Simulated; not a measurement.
**Se_Cd in CdSe (F-43m), charge +1**

How does the lattice of CdSe (F-43m) respond to Se_Cd at charge +1, and which states lie at the filling edge? The model is a cell of 54 host atoms with 1 Cd taken out and 1 Se put in.

Calculated with an electronic-structure code; plane-wave PAW DFT, r2SCAN; relaxation and single points of a defect supercell at fixed charge in a uniform background.

## (1) Starting point

The cell holds 54 atoms: 26 Cd and 28 Se. Cell: a = 13.013 Å, b = 13.013 Å, c = 13.013 Å, α = 60.0°, β = 60.0°, γ = 60.0°. It derives from CdSe (space group F-43m). Nearest the centre at fractional (0.333, 0.667, 0.667): Se35 at 0.00 Å, Se30 at 2.66 Å, Se36 at 2.66 Å, Se18 at 2.66 Å, Se34 at 2.66 Å, Cd25 at 4.34 Å, Cd53 at 4.34 Å, Cd21 at 4.34 Å. The cell carries charge +1.

Coordinates:

```xyz
54
Lattice="0.0000 9.2014 9.2014 9.2014 0.0000 9.2014 9.2014 9.2014 0.0000" Properties=species:S:1:pos:R:3 pbc="T T T"
Cd    0.0000    0.0000    0.0000
Se    1.5336    1.5336    1.5336
Cd    3.0671    3.0671    0.0000
Se    4.6007    4.6007    1.5336
Cd    6.1343    6.1343    0.0000
Se    7.6678    7.6678    1.5336
Cd    3.0671    0.0000    3.0671
Se    4.6007    1.5336    4.6007
Cd    6.1343    3.0671    3.0671
Se    7.6678    4.6007    4.6007
Cd    9.2014    6.1343    3.0671
Se   10.7350    7.6678    4.6007
Cd    6.1343    0.0000    6.1343
Se    7.6678    1.5336    7.6678
Cd    9.2014    3.0671    6.1343
Se   10.7350    4.6007    7.6678
Cd   12.2685    6.1343    6.1343
Se   13.8021    7.6678    7.6678
Cd    0.0000    3.0671    3.0671
Se    1.5336    4.6007    4.6007
Cd    3.0671    6.1343    3.0671
Se    4.6007    7.6678    4.6007
Cd    6.1343    9.2014    3.0671
Se    7.6678   10.7350    4.6007
Cd    3.0671    3.0671    6.1343
Se    4.6007    4.6007    7.6678
Cd    6.1343    6.1343    6.1343
Se    7.6678    7.6678    7.6678
Cd    9.2014    9.2014    6.1343
Se   10.7350   10.7350    7.6678
Cd    6.1343    3.0671    9.2014
Se    7.6678    4.6007   10.7350
Cd    9.2014    6.1343    9.2014
Se   10.7350    7.6678   10.7350
Se   12.2685    9.2014    9.2014
Se   13.8021   10.7350   10.7350
Cd    0.0000    6.1343    6.1343
Se    1.5336    7.6678    7.6678
Cd    3.0671    9.2014    6.1343
Se    4.6007   10.7350    7.6678
Cd    6.1343   12.2685    6.1343
Se    7.6678   13.8021    7.6678
Cd    3.0671    6.1343    9.2014
Se    4.6007    7.6678   10.7350
Cd    6.1343    9.2014    9.2014
Se    7.6678   10.7350   10.7350
Cd    9.2014   12.2685    9.2014
Se   10.7350   13.8021   10.7350
Cd    6.1343    6.1343   12.2685
Se    7.6678    7.6678   13.8021
Cd    9.2014    9.2014   12.2685
Se   10.7350   10.7350   13.8021
Cd   12.2685   12.2685   12.2685
Se   13.8021   13.8021   13.8021
```

Known beforehand: the electronic dielectric constant, 8.43, and the static one, 12.20, computed on the host (DFPT, PBEsol, on the r2SCAN cell), and a cell off the functional's own equilibrium shifts the ionic part.

The cell's shortest repeat is 13.0 Å.

The total moment is held at 1 μB.

## (2) Relaxing the atoms, r2SCAN

Random displacements of about 0.05 Å break the site symmetry at the start, so that the relaxation can reach a distorted minimum if there is one. Forces are taken at one point at (¼, ¼, ¼). The cell holds 1 electron fewer than the neutral one, with a uniform background that keeps it neutral on the whole. The electron count is odd, so at least one spin is unpaired; this run locks the moment at 1 μB.

Contents of qp1_M1.relax/input.yaml:

```yaml
crystal:
  lattice:
    - [0.0, 3.06713685, 3.06713685]
    - [3.06713685, 0.0, 3.06713685]
    - [3.06713685, 3.06713685, 0.0]
  atoms:
    - { symbol: Cd, position: [0.0, 0.0, 0.0] }
    - { symbol: Se, position: [0.25, 0.25, 0.25] }
  supercell: [3, 3, 3]
  defects: [{ substitution: { at: 34, symbol: Se } }]
total_charge: 1
basis:
  ecutwfc: 500
  xc_grid: 2
hamiltonian:
  xc: r2scan
  pseudopotentials: { kind: paw, paw: { folder: soft_1 } }
kpoints:
  mp_grid: { grid: [1, 1, 1], shift: [0.25, 0.25, 0.25] }
magnetization:
  spin_polarized: true
  initial_magnetization: 1
  spin_locking: { lock_magnetization: hard }
scf:
  occupations: { method: fixed }
  max_iter: 60
output:
  forces: true
  charged_corrections: { epsilon: 8.43, static_epsilon: 12.2 }
relax:
  f_tol: 0.02
  max_steps: 80
  random_displacement: { amplitude: 0.05, seed: 2546 }
checkpoint:
  write: "../qp1_M1.relax.run"
  compress: false
  write_wavefunctions: true
  write_every: 100000
```

Run with:

```sh
$ dft run input.yaml --threads 32 --pin off --max-ram 56524MiB --backend cuda --events-out ev --progress --plain --runs-dir out --max-vram 78GiB
```

What it wrote:

```text
Warning: This run holds its total moment fixed (magnetization.spin_locking.lock_magnetization: hard) and mixes its density by anderson or broyden (scf.mixing.algorithm, typed or taken by auto). Slabs  [...]
Engine: dft, aarch64-unknown-linux-gnu
[...]
Pseudopotential: Cd, paw, valence charge 20, recommended cutoff 500 eV (meta_gga), soft_1/Cd.paw
Pseudopotential: Se, paw, valence charge 16, recommended cutoff 500 eV (meta_gga), soft_1/Se.paw
Functional definition: r2SCAN
[...]
Crystal: 54 atoms, lattice volume = 1558.092 Å³
Basis set: ecut = 500 eV, 39597 PW (Γ), exchange–correlation on 192×192×192 points (8 copies of the dense FFT grid, shifted against one another)
Bands: 581, of which v1, the nominal top of the filled ones, is band 484 counted from 1 (483 counted from 0)
[...]
SCF iter   2: F=—  HF=-368409.338559 eV  |F-HF|=—  |Δ(HF+E_count)|=    1.78e1  Δρ=1.64e-2 (↑1.64e-2 ↓1.63e-2)  dr2=2.54e1  dr2_τ=1.42e-1  dr2_m=3.58e-3  M=1.000 μB ∫|m|=1.077 μB  β_m=1.20  ethr=3.10e- [...]
[...]
SCF iter  18: F=-368404.476696 eV  HF=-368404.476697 eV  |F-HF|=1.73e-6  |Δ(HF+E_count)|=   8.65e-7  Δρ=4.46e-6 (↑4.15e-6 ↓4.46e-6)  dr2=8.51e-7  dr2_τ=4.23e-9  dr2_m=8.45e-8  M=1.000 μB ∫|m|=1.266 μB [...]
SCF 1 converged in 18 iterations: F = -368404.476696 eV  dr2 = 8.51e-7
[...]
relax step   1: F+E_penalty+E_count = -368404.47669567 eV  Δ(F+E_penalty+E_count) = +0.000e0 eV  max|allowed force component| = 1.855e0 eV/Å  Δτ_max = 0.0000 Å  (18 SCF iters, dr2 threshold 1.00e-5 eV [...]
[...]
relax step   8: F+E_penalty+E_count = -368405.50196656 eV  Δ(F+E_penalty+E_count) = -4.257e-4 eV  max|allowed force component| = 1.634e-2 eV/Å  Δτ_max = 0.0118 Å  (10 SCF iters, accepted)
[...]
SCF converged after 2 iterations
[...]
--- Relaxed structure (8 steps of the walk, 7 accepted, 0 SCFs on fresh bases) ---
[...]
```

Run time: 20 s. Hardware: 1 × NVIDIA GB200 with 32 threads of Arm Neoverse V2, shared host; peak memory 4.3 GiB; 55 s of CPU time.

Step by step:

```tsv
step	energy less that of the first step (eV)	largest force component (eV/Å)
1	0.0000	1.8551
2	-0.7599	0.5257
3	-0.9672	0.1760
4	-1.0034	0.1031
5	-1.0183	0.0535
6	-1.0040	0.1611
7	-1.0248	0.0338
8	-1.0253	0.0163
```

Relaxation step 6 was tried and not accepted.

The atoms that moved most (Å, from the sites as typed, ahead of the random displacement, the mean shift of all atoms taken out):

```tsv
atom	dx	dy	dz	length
Se35	0.257	0.282	-0.324	0.500
Cd47	-0.118	0.070	0.130	0.189
Se30	-0.068	0.164	0.025	0.179
Se18	0.148	-0.089	0.014	0.173
Cd5	0.063	-0.117	0.108	0.171
Cd53	-0.130	0.030	0.043	0.140
Se36	-0.063	-0.044	-0.117	0.140
Cd23	0.028	-0.119	0.039	0.128
```

The largest force component ends at 0.0163 eV/Å, within the tolerance of 0.02 eV/Å. The energy fell by 1.03 eV, counted from the randomly displaced start.

Neighbours of Se35 at the end:

```tsv
atom	distance (Å)
Se36	2.442
Se30	2.620
Se18	2.662
Se34	3.109
Cd25	4.009
Cd13	4.015
Cd31	4.026
Cd29	4.315
Cd17	4.348
```

## (3) Single point on the relaxed structure

Defect states can disperse in a cell of this size, so the energy is taken again at a 2×2×2 shifted mesh, on the relaxed structure. This run also reports how far each state near the gap is spread, and the spin density at the nuclei.

The sampling is now a 2×2×2 shifted mesh.

Contents of qp1_M1.point/input.yaml:

```yaml
crystal:
  checkpoint: "../qp1_M1.relax.run"
  host: checkpoint
total_charge: 1
basis:
  ecutwfc: 500
  xc_grid: 2
hamiltonian:
  xc: r2scan
  pseudopotentials: { kind: paw, paw: { folder: soft_1 } }
kpoints:
  mp_grid: { grid: [2, 2, 2], shift: [0.5, 0.5, 0.5] }
magnetization:
  spin_polarized: true
  initial_magnetization: 1
  spin_locking: { lock_magnetization: hard }
scf:
  occupations: { method: fermi_dirac, width: 0.01 }
  max_iter: 60
output:
  forces: true
  eigenvalues: true
  charged_corrections:
    epsilon: 8.43
    static_epsilon: 12.2
    defect_position: [0.333333, 0.666667, 0.666667]
  eigenstates: { localisation: true }
  populations: true
  efg: {}
checkpoint:
  read: "../qp1_M1.relax.run"
  write: "../qp1_M1.point.run"
  compress: false
  write_wavefunctions: false
  write_every: 100000
```

What it wrote:

```text
[...]
crystal.checkpoint: the structure is that of <dir>, a `relax` run, at its step 8: its result, under r2scan at a charge of 1 e; 54 atoms read, 0 with a starting moment; crystal.structure_sha256 for thi [...]
Cd: output.efg is read without spin–orbit coupling, which moves field gradients at and beside such atoms by some per cent and up to a factor of two; PAW files take it under magnetization.noncollinear  [...]
[...]
Crystal: 54 atoms, lattice volume = 1558.092 Å³
Basis set: ecut = 500 eV, 39597 PW (Γ), exchange–correlation on 192×192×192 points (8 copies of the dense FFT grid, shifted against one another)
[...]
k-points: 4 of 8 (time reversal used)
[...]
SCF iter   1: F=—  HF=-368407.383864 eV  |F-HF|=—  |Δ(HF+E_count)|=         —  Δρ=7.66e-4 (↑7.42e-4 ↓7.66e-4)  dr2=5.24e-2  dr2_τ=2.26e-4  dr2_m=1.99e-4  M=1.000 μB ∫|m|=1.141 μB  β_m=1.20  ethr=5.30e [...]
[...]
SCF 1 converged in 13 iterations: F = -368407.385113 eV  dr2 = 6.32e-9
[...]
SCF converged after 13 iterations
[...]
--- Löwdin populations: 54 sites ---
[...]
spilling = 0.004783 (of n_electrons = 967.000000)
[...]
```

It took 17 s on 1 × NVIDIA GB200 with 32 threads; peak memory 5.4 GiB; 4 min of CPU time.

Under r2SCAN at a 2×2×2 shifted mesh the largest force component on this structure is 0.21 eV/Å, so it isn't at rest in these settings.

States next to the filling edge at the first k-point, on the run's own zero (eigenstates.tsv). The participation number counts the atoms that a state is spread over, of 54; bands count from 0.

```tsv
spin	band	energy (eV)	occupation	participation	largest share on	share
down	477	6.037	1.00	32.5	Se52	0.06
down	478	6.146	1.00	30.1	Se18	0.09
down	479	6.171	1.00	34.2	Se4	0.05
down	480	6.207	1.00	26.3	Se34	0.10
down	481	6.509	1.00	33.6	Se40	0.05
down	482	6.523	1.00	37.4	Se40	0.04
down	483	7.282	0.00	4.7	Se35	0.35
down	484	8.229	0.00	45.5	Se35	0.06
down	485	8.404	0.00	5.6	Se35	0.33
down	486	8.486	0.00	6.7	Se35	0.30
down	487	9.367	0.00	41.8	Cd29	0.04
up	478	6.079	1.00	26.0	Se18	0.09
up	479	6.146	1.00	37.4	Se12	0.05
up	480	6.161	1.00	34.8	Se4	0.05
up	481	6.476	1.00	32.7	Se34	0.08
up	482	6.502	1.00	33.5	Se40	0.05
up	483	6.629	1.00	10.2	Se35	0.23
up	484	8.194	0.00	25.9	Se35	0.13
up	485	8.284	0.00	5.9	Se35	0.32
up	486	8.401	0.00	9.0	Se35	0.25
up	487	9.361	0.00	42.3	Cd29	0.04
up	488	9.607	0.00	38.1	Cd37	0.06
```

Under r2SCAN at the first k-point of a 2×2×2 shifted mesh, the highest filled state is spin up, spread over 10 of 54 atoms, and the lowest empty one, 0.65 eV above it, is spin down, spread over 5 of 54 atoms.

The largest moments in the atoms' spheres: Se35 0.26, Se34 0.23, Se18 0.03, Se30 0.03, Se36 0.02, Se32 0.01 μB.

Contact couplings A = (2/3) μ0 ge μB gN μN ρs / (2S h), for each element's most abundant magnetic isotope:

```tsv
atom	isotope	distance from the centre (Å)	contact spin density (e/Å³)	A (MHz)
Se34	77Se	2.61	2.99	379.1
Se18	77Se	2.79	0.417	52.9
Se30	77Se	2.78	0.365	46.3
Se35	77Se	0.50	0.318	40.3
Se36	77Se	2.53	0.301	38.2
Cd33	111Cd	4.33	-0.247	34.9
Cd51	111Cd	4.31	-0.207	29.2
Cd31	111Cd	4.40	0.204	-28.8
Cd21	111Cd	4.31	-0.193	27.3
Cd25	111Cd	4.43	0.157	-22.1
```

From the caveats of place-levels on the r2SCAN run of this state at a 2×2×2 shifted mesh, each cut to its opening words:

- charge +1 (1 μB): its alignment with the host at atomic sites is doubtful: the mean over the far sites moves by -0.0518 eV from their farther parts to their nearer, more than [...]
- charge +1 (1 μB): its sublattices stand up to 0.0106 Å off the host's, which by the two runs' forces adds about +0.02 eV to its energy against the host's, and moves the band [...]
- charge +1 (1 μB): flagged: stability check not made

## (4) Outcome

```yaml
charge: +1
total_moment: 1.00 μB, locked in the input
energy_gained_in_the_first_finished_relaxation_of_this_state_as_set_up: 1.03 eV, from the randomly displaced start
largest_displacement_from_the_ideal_sites: 0.50 Å
neighbours_of_se35: Se 2.44, Se 2.62, Se 2.66, Se 3.11, Cd 4.01, Cd 4.01, Cd 4.03 Å
correction_by_place_levels_image_charge_and_alignment_r2scan: 0.07 eV
move_of_se35_off_its_site: 0.50 Å
highest_filled_state_at_the_first_k_point: spin up, spread over 10 of 54 atoms
lowest_empty_state_at_the_first_k_point: 0.65 eV above it, spin down, spread over 5 of 54 atoms
largest_moment_in_an_atom_s_sphere: 0.26 μB on Se35
```

What this shows: At charge +1 the cell relaxes by 1.03 eV from its start (a figure that depends in part on that start) in its first finished relaxation; after the last one (r2SCAN) atoms stand up to 0.50 Å from the ideal sites; at the first k-point the highest filled state is spread over 10 of 54 atoms and the lowest empty one lies 0.65 eV above it. place-levels (r2SCAN) holds charge +1 at 1 μB, and puts (+2/+1) at 0.00 eV and (+1/0) at 0.29 eV above the valence top, with a gap of 1.03 eV. The energy fell by 1.025 eV from the randomly displaced start; against the sites as typed, Se35 ends farthest off, by 0.50 Å, once the mean shift is taken out. Against a neutral run at the same places, place-levels reads the difference in charge as narrow (1.79 Å where it is widest against the cell, wide from 1.84 Å); the carrier so read can be that of either run. Keep in mind: r2SCAN makes the gap too small and tends to spread out bound carriers; spin–orbit coupling, which can matter with heavy atoms, is left out; force components of up to 0.21 eV/Å remain in a run at the final settings.

[Logs are printed without paths, hosts, clocks, repeated set-up lines and the standing remarks that a program may print on its own settings, such as how far it seeks lower states.]

[Hosts, paths, dates, database ids (printed as entryN), source tags and the programs' standing remarks are cut or masked in the printed files.]

[A defect's name tells the site on which it was built; relaxed atoms can leave that site.]

[For some hosts the program warned that the k-mesh of the response run may be too coarse for force constants and the static dielectric constant; such warnings are not shown here.]
